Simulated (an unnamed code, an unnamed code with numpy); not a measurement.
# CuRhO2: photoexcited carriers and the lattice, part 2 of 2

Aim: how do the phonons, stress and gap of CuRhO2 respond when electrons are lifted over the gap? The cell was relaxed beforehand at this level; its volume lies 4.6 % under that of the starting entry.

unnamed code; DFT LDA, scalar-relativistic, plane waves, PAW.

So far, gap on the ground-state mesh (eV): step 2 (tight relaxation) 0.755. The relaxed cell has a = 3.044, c = 16.719 Å (conventional setting).

The database entry behind the starting cell differs from later determinations by our own check (c about 0.4 % long), so it need not match the best structure at ambient conditions.

## Step 3: Self-consistent run, excited electrons 0 e/cell

A single point: the atoms stay put, and the electrons are solved self-consistently.

The input, input.yaml:

```yaml
crystal:
  lattice:
    - [1.5217873074, 0.8786043116, 5.5728896821]
    - [-1.5217873074, 0.8786043116, 5.5728896821]
    - [0.0, -1.7572086232, 5.5728896821]
  atoms:
    - { symbol: Cu, position: [1.0, 0.0, 0.0] }
    - { symbol: Rh, position: [0.5, 0.5, 0.5] }
    - { symbol: O, position: [0.1075155636, 0.1075155636, 0.1075155636] }
    - { symbol: O, position: [0.8924844364, 0.8924844364, 0.8924844364] }
kpoints:
  mp_grid: { grid: [15, 15, 15] }
hamiltonian:
  xc: lda
scf:
  occupations: { method: fermi_dirac, width: 0.05 }
  n_extra_bands: 10
output:
  forces: true
  stress: true
  eigenvalues: true
  populations: true
```

Launch:

```sh
$ dft run input.yaml --threads 4 --pin off --max-ram 8192MiB --backend cpu --events-out ev --progress --plain --runs-dir out
```

Numbers of over 12 decimals in the logs are rounded to 6 here.

Log:

```text
[...]
Crystal: 4 atoms, lattice volume = 44.707 Å³
Basis set: ecut = 420 eV, 865 PW (Γ), FFT grids on a1−a3, a2−a3, a3
Bands: 34, of which v1, the nominal top of the filled ones, is band 24 counted from 1 (23 counted from 0)
Symmetry: 12 space group operations
[...]
k-points: 344 of 3375
[...]
SCF iter   1: F=—  HF=-13942.507625 eV  |F-HF|=—  |Δ(HF+E_count)|=         —  Δρ=1.96e-2  dr2=1.33e-1  ethr=1.77e-3  ⟨swp⟩=6.0  Hψ=50105  notcnv=0  defer=28
[...]
SCF iter   8: F=-13942.469236 eV  HF=-13942.469236 eV  |F-HF|=3.01e-9  |Δ(HF+E_count)|=   1.51e-7  Δρ=8.36e-6  dr2=9.65e-9  ethr=2.08e-10  ⟨swp⟩=7.2  Hψ=54459  notcnv=0
SCF 1 converged in 8 iterations: F = -13942.469236 eV  dr2 = 9.65e-9
[...]
SCF converged after 8 iterations
Free energy (F): -13942.469236 eV
[...]
Internal energy: -13942.469220 eV  (E = F + TS)
E sigma→0 (E₀):  -13942.469228 eV
Entropy (-TS):   -0.000016 eV (-0.004 meV/atom)
Fermi energy:    13.487039 eV
[...]
--- Forces (eV/Å), atoms counted from 1 ---
  atom   1  Cu    -0.00000000     0.00000000     0.00000000
  atom   2  Rh    -0.00000000     0.00000000    -0.00000000
  atom   3  O      0.00000000    -0.00000000    -0.00042209
  atom   4  O     -0.00000000     0.00000000     0.00042209
  max |Σ_I F_I| component: 3.01e-28 eV/Å
--- Stress (GPa, compression-positive) ---
        0.000944      -0.000000      -0.000000
       -0.000000       0.000944       0.000000
       -0.000000       0.000000      -0.008960
  P = ⅓ Tr σ = -0.0024 GPa (-0.024 kbar)
--- Band table (eV; the first three rows and the last of 344) ---
  k-point 0: bands = [... 20 lower, 10.9539, 11.3719, 11.3719, 12.3170, 15.3578, 16.0576, 16.0576, 19.5201, ... 6 higher]
  k-point 1: bands = [... 20 lower, 10.9688, 11.4478, 11.5172, 12.3302, 15.4222, 15.9122, 16.0164, 19.7384, ... 6 higher]
  k-point 2: bands = [... 20 lower, 11.0237, 11.6100, 11.8550, 12.3738, 15.4578, 15.7060, 15.9059, 20.2709, ... 6 higher]
  k-point 343: bands = [... 20 lower, 11.2108, 11.8585, 11.9206, 12.8438, 15.4778, 15.6953, 16.6128, 18.2303, ... 6 higher]
--- Löwdin populations: 4 sites ---
  site symbol       q [e]
     0     Cu     18.4360
     1     Rh     16.0340
     2      O      6.6806
     3      O      6.6806
  spilling = 0.003518 (of n_electrons = 48.000000)
```

The job ended after 8.1 s (4 threads of Arm Neoverse V1, shared host; peak memory 0.65 GiB).

This step gave:

```yaml
vbm_k: 0.06667, 0.4, -0.3333
cbm_k: 0.06667, 0.4, 0.4
gap_on_the_ground_state_mesh: 0.7430 eV
direct_gap_on_the_ground_state_mesh: 1.093 eV
```

At this level the gap is 0.74 eV on the k-mesh of the self-consistent run, which can miss the band edges.

## Step 4: Phonons, excited electrons 0 e/cell

The force constants come from forces on displaced atoms.

input.yaml: that of step 3 with these lines changed.

```diff
@@ -18,5 +18,5 @@
 output:
-  forces: true
-  stress: true
   eigenvalues: true
-  populations: true
+phonons:
+  method: fd
+  supercell: [1, 1, 1]
```

Log:

```text
[...]
Crystal: 4 atoms, lattice volume = 44.707 Å³
Basis set: ecut = 420 eV, 865 PW (Γ)
Bands: 34, of which v1, the nominal top of the filled ones, is band 24 counted from 1 (23 counted from 0)
Symmetry: 12 space group operations
k-points: 344 of 3375
[...]
SCF iter   1: F=—  HF=-13942.507644 eV  |F-HF|=—  |Δ(HF+E_count)|=         —  Δρ=1.96e-2  dr2=1.33e-1  ethr=1.77e-3  ⟨swp⟩=6.0  Hψ=50157  notcnv=0  defer=23
[...]
SCF iter  10: F=-13942.469237 eV  HF=-13942.469237 eV  |F-HF|=1.82e-12  |Δ(HF+E_count)|=  1.27e-11  Δρ=1.40e-7  dr2=4.55e-12  ethr=1.00e-12  ⟨swp⟩=8.3  Hψ=50855  notcnv=0
SCF 1 converged in 10 iterations: F = -13942.469237 eV  dr2 = 4.55e-12
[...]
Symmetry: 2 space group operations
k-points: 904 of 3375 (time reversal used)
[...]
SCF iter   9: F=-13942.469198 eV  HF=-13942.469198 eV  |F-HF|=1.82e-12  |Δ(HF+E_count)|=  3.64e-12  Δρ=1.24e-7  dr2=4.07e-12  ethr=1.00e-12  ⟨swp⟩=4.0  Hψ=121909  notcnv=0
SCF 2 converged in 9 iterations: F = -13942.469198 eV  dr2 = 4.07e-12
[...]
SCF iter  10: F=-13942.469149 eV  HF=-13942.469149 eV  |F-HF|=3.64e-12  |Δ(HF+E_count)|=  7.28e-12  Δρ=5.99e-8  dr2=5.41e-13  ethr=1.00e-12  ⟨swp⟩=5.0  Hψ=115591  notcnv=0
SCF 3 converged in 10 iterations: F = -13942.469149 eV  dr2 = 5.41e-13
[...]
SCF iter   9: F=-13942.469176 eV  HF=-13942.469176 eV  |F-HF|=5.46e-12  |Δ(HF+E_count)|=  1.46e-11  Δρ=1.84e-7  dr2=4.24e-12  ethr=1.00e-12  ⟨swp⟩=4.8  Hψ=127079  notcnv=0
SCF 4 converged in 9 iterations: F = -13942.469176 eV  dr2 = 4.24e-12
[...]
SCF iter   5: F=-13942.469177 eV  HF=-13942.469177 eV  |F-HF|=7.28e-12  |Δ(HF+E_count)|=  5.46e-12  Δρ=2.15e-7  dr2=4.92e-12  ethr=1.00e-12  ⟨swp⟩=4.0  Hψ=121201  notcnv=0
SCF 5 converged in 5 iterations: F = -13942.469177 eV  dr2 = 4.92e-12
SCF converged after 10 iterations
Free energy (F): -13942.469237 eV
[...]
Internal energy: -13942.469221 eV  (E = F + TS)
E sigma→0 (E₀):  -13942.469229 eV
Entropy (-TS):   -0.000016 eV (-0.004 meV/atom)
Fermi energy:    13.487051 eV
[...]
--- Forces (eV/Å), atoms counted from 1 ---
  atom   1  Cu    -0.00000000     0.00000000    -0.00000000
  atom   2  Rh    -0.00000000     0.00000000     0.00000000
  atom   3  O      0.00000000    -0.00000000    -0.00041129
  atom   4  O     -0.00000000     0.00000000     0.00041129
  max |Σ_I F_I| component: 9.25e-18 eV/Å
--- Band table (eV; the first three rows and the last of 344) ---
  k-point 0: bands = [... 20 lower, 10.9539, 11.3719, 11.3719, 12.3170, 15.3578, 16.0576, 16.0576, 19.5201, ... 6 higher]
  k-point 1: bands = [... 20 lower, 10.9688, 11.4478, 11.5172, 12.3302, 15.4223, 15.9122, 16.0165, 19.7384, ... 6 higher]
  k-point 2: bands = [... 20 lower, 11.0237, 11.6100, 11.8550, 12.3738, 15.4579, 15.7060, 15.9059, 20.2709, ... 6 higher]
  k-point 343: bands = [... 20 lower, 11.2108, 11.8585, 11.9206, 12.8439, 15.4778, 15.6953, 16.6129, 18.2303, ... 6 higher]
--- Phonons: 4 displaced members + reference (amplitude 0.0025 Å, Σ member SCF iterations 33) ---
  symmetry images taken by strict's conditions (phonons.symmetry_images: auto; settled by no image being taken that strict refuses)
  ASR residual: 8.809e-4 → 0.000e0 eV/Å²; symmetrization residual: 3.663e-4 eV/Å²
  largest component of a force at the reference: 4.1e-4 eV/Å
  ASR residual per site (eV/Å²): 4.14e-4 8.81e-4 3.96e-4 3.96e-4
  Γ frequencies (cm⁻¹): 0.00 0.00 0.00 143.45 143.45 329.58 500.19 500.19 604.71 604.71 675.13 716.48
  density of states and harmonic sums: on the 24×24×24 q-mesh, interpolated from the force constants of a 1×1×1 supercell (no non-analytic term)
  largest difference from the sums on the solved wave vectors: F 3.85e-1 eV, S 6.44e-4 and C_V 2.58e-4 eV/K
  zero-point energy: 0.289194 eV/cell   skipped modes (ω ≤ 0): 3   left out of the sums: 1.81e-5 of the cell's modes: C_V's classical limit lies that fraction below 3 k_B per atom; for a crystal, a wire or a layer, F and S can be off by more, and a phonons.interpolated_qmesh denser along its periods is the remedy for the sampling
```

Wall time 2.2 min (4 threads); peak memory 1.5 GiB.

This step gave:

| Quantity | Value |
| --- | --- |
| point group | -3m |

## Step 5: Self-consistent run, excited carriers

input.yaml: that of step 4 with these lines changed.

```diff
@@ -15,8 +15,8 @@
 scf:
-  occupations: { method: fermi_dirac, width: 0.05 }
+  occupations: { method: fermi_dirac, width: 0.05, conduction_electrons: 0.08 }
   n_extra_bands: 10
 output:
+  forces: true
+  stress: true
   eigenvalues: true
-phonons:
-  method: fd
-  supercell: [1, 1, 1]
+  populations: true
```

Log:

```text
[...]
Crystal: 4 atoms, lattice volume = 44.707 Å³
Basis set: ecut = 420 eV, 865 PW (Γ), FFT grids on a1−a3, a2−a3, a3
Bands: 35, of which v1, the nominal top of the filled ones, is band 24 counted from 1 (23 counted from 0)
Symmetry: 12 space group operations
[...]
k-points: 344 of 3375
[...]
k-point 2: bands = [... 20 lower, 10.9920, 11.6134, 11.8565, 12.3819, 15.4529, 15.7009, 15.9149, 20.2709, ... 7 higher]
  k-point 343: bands = [... 20 lower, 11.2110, 11.8362, 11.8996, 12.8543, 15.4833, 15.7061, 16.5971, 18.2306, ... 7 higher]
--- Löwdin populations: 4 sites ---
  site symbol       q [e]
     0     Cu     18.4286
     1     Rh     16.0338
     2      O      6.6817
     3      O      6.6817
  spilling = 0.003629 (of n_electrons = 48.000000)
[key lines of the parts left out:]
SCF converged after 12 iterations
Free energy (F): -13942.401558 eV
Fermi energy:    13.531608 (holes 13.016844, electrons 14.046371) eV
P = ⅓ Tr σ = 0.6088 GPa (6.088 kbar)
```

The job ended after 10 s (4 threads; peak memory 0.64 GiB).

## Step 6: Phonons, excited electrons 0.08 e/cell

input.yaml: that of step 5 with these lines changed.

```diff
@@ -18,5 +18,5 @@
 output:
-  forces: true
-  stress: true
   eigenvalues: true
-  populations: true
+phonons:
+  method: fd
+  supercell: [1, 1, 1]
```

Log:

```text
[...]
Crystal: 4 atoms, lattice volume = 44.707 Å³
Basis set: ecut = 420 eV, 865 PW (Γ)
Bands: 35, of which v1, the nominal top of the filled ones, is band 24 counted from 1 (23 counted from 0)
Symmetry: 12 space group operations
k-points: 344 of 3375
[...]
SCF iter   1: F=—  HF=-13944.550005 eV  |F-HF|=—  |Δ(HF+E_count)|=         —  Δρ=1.55e-1  dr2=1.55e1  ethr=3.10e-3  ⟨swp⟩=5.5  Hψ=48172  notcnv=0  defer=18
[...]
k-point 2: bands = [... 20 lower, 10.9921, 11.6134, 11.8565, 12.3819, 15.4529, 15.7009, 15.9148, 20.2709, ... 7 higher]
  k-point 343: bands = [... 20 lower, 11.2110, 11.8362, 11.8996, 12.8543, 15.4833, 15.7061, 16.5971, 18.2306, ... 7 higher]
[...]
ASR residual: 5.234e-4 → 0.000e0 eV/Å²; symmetrization residual: 1.825e-4 eV/Å²
  largest component of a force at the reference: 2.5e-2 eV/Å
  ASR residual per site (eV/Å²): 5.23e-4 5.20e-4 1.43e-4 1.43e-4
[...]
[key lines of the parts left out:]
SCF converged after 15 iterations
Free energy (F): -13942.401559 eV
Fermi energy:    13.531587 (holes 13.016830, electrons 14.046344) eV
```

The job ended after 2.3 min (4 threads; peak memory 1.6 GiB; 9.1 min of CPU time).

## Step 7: Self-consistent run, excited carriers

input.yaml, the sections that differ from step 6:

```yaml
scf:
  occupations: { method: fermi_dirac, width: 0.05, conduction_electrons: 0.24 }
  n_extra_bands: 10
output:
  forces: true
  stress: true
  eigenvalues: true
  populations: true
# crystal, kpoints, hamiltonian: as in step 6
# phonons: removed
```

Log:

```text
[...]
Crystal: 4 atoms, lattice volume = 44.707 Å³
Basis set: ecut = 420 eV, 865 PW (Γ), FFT grids on a1−a3, a2−a3, a3
Bands: 35, of which v1, the nominal top of the filled ones, is band 24 counted from 1 (23 counted from 0)
Symmetry: 12 space group operations
[...]
k-points: 344 of 3375
[...]
k-point 2: bands = [... 20 lower, 10.9586, 11.6046, 11.8465, 12.3740, 15.4426, 15.6931, 15.9198, 20.2680, ... 7 higher]
  k-point 343: bands = [... 20 lower, 11.1972, 11.8095, 11.8743, 12.8471, 15.4848, 15.7130, 16.5795, 18.2268, ... 7 higher]
--- Löwdin populations: 4 sites ---
  site symbol       q [e]
     0     Cu     18.4189
     1     Rh     16.0282
     2      O      6.6844
     3      O      6.6844
  spilling = 0.003837 (of n_electrons = 48.000000)
[key lines of the parts left out:]
SCF converged after 12 iterations
Free energy (F): -13942.205085 eV
Fermi energy:    13.583347 (holes 12.888851, electrons 14.277844) eV
P = ⅓ Tr σ = 1.9877 GPa (19.877 kbar)
```

It took 10 s on 4 threads; peak memory 0.64 GiB; 39 s of CPU time.

## Step 8: Phonons, excited electrons 0.24 e/cell

input.yaml: that of step 7 with these lines changed.

```diff
@@ -18,5 +18,5 @@
 output:
-  forces: true
-  stress: true
   eigenvalues: true
-  populations: true
+phonons:
+  method: fd
+  supercell: [1, 1, 1]
```

Log:

```text
[...]
Crystal: 4 atoms, lattice volume = 44.707 Å³
Basis set: ecut = 420 eV, 865 PW (Γ)
Bands: 35, of which v1, the nominal top of the filled ones, is band 24 counted from 1 (23 counted from 0)
Symmetry: 12 space group operations
k-points: 344 of 3375
[...]
SCF iter   1: F=—  HF=-13944.535061 eV  |F-HF|=—  |Δ(HF+E_count)|=         —  Δρ=1.57e-1  dr2=1.69e1  ethr=3.10e-3  ⟨swp⟩=5.5  Hψ=48172  notcnv=0  defer=18
[...]
k-point 2: bands = [... 20 lower, 10.9585, 11.6046, 11.8465, 12.3740, 15.4426, 15.6931, 15.9198, 20.2680, ... 7 higher]
  k-point 343: bands = [... 20 lower, 11.1972, 11.8094, 11.8742, 12.8471, 15.4848, 15.7130, 16.5795, 18.2268, ... 7 higher]
[...]
ASR residual: 9.073e-4 → 0.000e0 eV/Å²; symmetrization residual: 6.147e-4 eV/Å²
  largest component of a force at the reference: 4.7e-2 eV/Å
  ASR residual per site (eV/Å²): 9.07e-4 2.33e-4 3.32e-5 3.32e-5
[...]
[key lines of the parts left out:]
SCF converged after 16 iterations
Free energy (F): -13942.205086 eV
Fermi energy:    13.583305 (holes 12.888804, electrons 14.277805) eV
```

Elapsed: 2.3 min, on 4 threads; peak memory 1.6 GiB.

## Step 9: Self-consistent run, excited carriers

input.yaml, the sections that differ from step 8:

```yaml
scf:
  occupations: { method: fermi_dirac, width: 0.05, conduction_electrons: 0.6 }
  n_extra_bands: 10
output:
  forces: true
  stress: true
  eigenvalues: true
  populations: true
# crystal, kpoints, hamiltonian: as in step 8
# phonons: removed
```

Log:

```text
[...]
Crystal: 4 atoms, lattice volume = 44.707 Å³
Basis set: ecut = 420 eV, 865 PW (Γ), FFT grids on a1−a3, a2−a3, a3
Bands: 35, of which v1, the nominal top of the filled ones, is band 24 counted from 1 (23 counted from 0)
Symmetry: 12 space group operations
[...]
k-points: 344 of 3375
[...]
k-point 2: bands = [... 20 lower, 10.9299, 11.5571, 11.8001, 12.3156, 15.4205, 15.6747, 15.9099, 20.2571, ... 7 higher]
  k-point 343: bands = [... 20 lower, 11.1422, 11.7726, 11.8386, 12.7837, 15.4734, 15.7051, 16.5609, 18.2121, ... 7 higher]
--- Löwdin populations: 4 sites ---
  site symbol       q [e]
     0     Cu     18.4041
     1     Rh     16.0064
     2      O      6.6912
     3      O      6.6912
  spilling = 0.004315 (of n_electrons = 48.000000)
[key lines of the parts left out:]
SCF converged after 13 iterations
Free energy (F): -13941.615808 eV
Fermi energy:    13.639937 (holes 12.715035, electrons 14.564838) eV
P = ⅓ Tr σ = 5.5736 GPa (55.736 kbar)
```

Elapsed: 10 s, on 4 threads; peak memory 0.64 GiB.

The largest force, 0.12 eV/Å, shows that the atoms would still move at this level, mesh and basis.

## Step 10: Phonons, excited electrons 0.6 e/cell

input.yaml: that of step 9 with these lines changed.

```diff
@@ -18,5 +18,5 @@
 output:
-  forces: true
-  stress: true
   eigenvalues: true
-  populations: true
+phonons:
+  method: fd
+  supercell: [1, 1, 1]
```

Log:

```text
[...]
Crystal: 4 atoms, lattice volume = 44.707 Å³
Basis set: ecut = 420 eV, 865 PW (Γ)
Bands: 35, of which v1, the nominal top of the filled ones, is band 24 counted from 1 (23 counted from 0)
Symmetry: 12 space group operations
k-points: 344 of 3375
[...]
SCF iter   1: F=—  HF=-13944.412548 eV  |F-HF|=—  |Δ(HF+E_count)|=         —  Δρ=1.62e-1  dr2=2.12e1  ethr=3.10e-3  ⟨swp⟩=5.5  Hψ=48172  notcnv=0  defer=18
[...]
k-point 2: bands = [... 20 lower, 10.9299, 11.5571, 11.8001, 12.3156, 15.4205, 15.6747, 15.9099, 20.2571, ... 7 higher]
  k-point 343: bands = [... 20 lower, 11.1422, 11.7726, 11.8386, 12.7837, 15.4734, 15.7051, 16.5609, 18.2121, ... 7 higher]
[...]
ASR residual: 9.515e-4 → 0.000e0 eV/Å²; symmetrization residual: 4.402e-4 eV/Å²
  largest component of a force at the reference: 1.2e-1 eV/Å
  ASR residual per site (eV/Å²): 9.52e-4 7.53e-4 8.37e-5 8.37e-5
[...]
[key lines of the parts left out:]
SCF converged after 16 iterations
Free energy (F): -13941.615809 eV
Fermi energy:    13.639944 (holes 12.715042, electrons 14.564845) eV
```

The job ended after 2.4 min (4 threads; peak memory 1.6 GiB).

## Step 11: The series

This step: DFT LDA, scalar-relativistic, plane waves, PAW (unnamed code with numpy post-processing).

At the cell of the ground state; adiabatic phonons, no LO-TO term. Series, by row:

| x electrons a cell held in the conduction bands (e/cell) | carriers (cm^-3) | pressure change (GPa) | gap between the band sets (eV) | Fermi level - valence top (eV) | largest force component (eV/Å) | highest Γ mode (cm⁻¹) | lowest optical Γ mode (cm⁻¹) | lowest mode off Γ (cm⁻¹) |
| --- | --- | --- | --- | --- | --- | --- | --- | --- |
| 0 | 0 | 0 | 0.743 | - | 4.00e-4 | 716.5 | 143.4 | - |
| 0.08 | 1.79e21 | 0.611 | 0.7581 | - | 0.0253 | 712.8 | 143.2 | - |
| 0.24 | 5.37e21 | 1.99 | 0.7768 | - | 0.0471 | 702.6 | 138.3 | - |
| 0.6 | 1.34e22 | 5.576 | 0.8036 | - | 0.1203 | 677.1 | 118.8 | - |

Table of frequency by x electrons a cell held in the conduction bands:

| x electrons a cell held in the conduction bands (e/cell) | highest Γ mode (cm⁻¹) | lowest optical Γ mode (cm⁻¹) |
| --- | --- | --- |
| 0.000 | 716 | 143 |
| 0.080 | 713 | 143 |
| 0.240 | 703 | 138 |
| 0.600 | 677 | 119 |

## Step 12: Summary of results

| Quantity | Value |
| --- | --- |
| x electrons a cell held in the conduction bands (e/cell), first and last | 0 and 0.6 |
| carriers (cm^-3), first and last | 0 and 1.34e22 |
| pressure change (GPa), first and last | 0 and 5.576 |
| gap between the band sets (eV), first and last | 0.743 and 0.8036 |
| largest force component (eV/Å), first and last | 4.00e-4 and 0.1203 |
| highest Γ mode (cm⁻¹), first and last | 716.5 and 677.1 |
| lowest optical Γ mode (cm⁻¹), first and last | 143.4 and 118.8 |

With 0.6 excited electrons a cell the highest zone-centre frequency falls by 5.5 %. The highest zone-centre frequency goes from 716 to 677 cm⁻¹ at the last point. At the last point the carriers raise the mean pressure on the clamped cell by 5.6 GPa. Frequencies are ranked by size, not followed by pattern, so where modes cross a single mode can soften far more than these figures show. In the members of the series only the zone centre was solved for the phonons. The ions stay at their ground-state places. The gap column is the Kohn–Sham value and leaves out the change in screened exchange among the carriers. Electrons and holes keep separate Fermi levels, as after a light pulse and before recombination. Spin–orbit coupling is left out, which can shift and split bands of the heavier elements.

[Launcher and loader lines and one remark on files are left out of these logs.]

[Logs are printed without paths, hosts, clocks, repeated set-up lines and the standing remarks that a program may print on its own settings, such as how far it seeks lower states.]

[Hosts, paths, dates, database ids (printed as entryN), source tags and the programs' standing remarks are cut or masked in the printed files.]
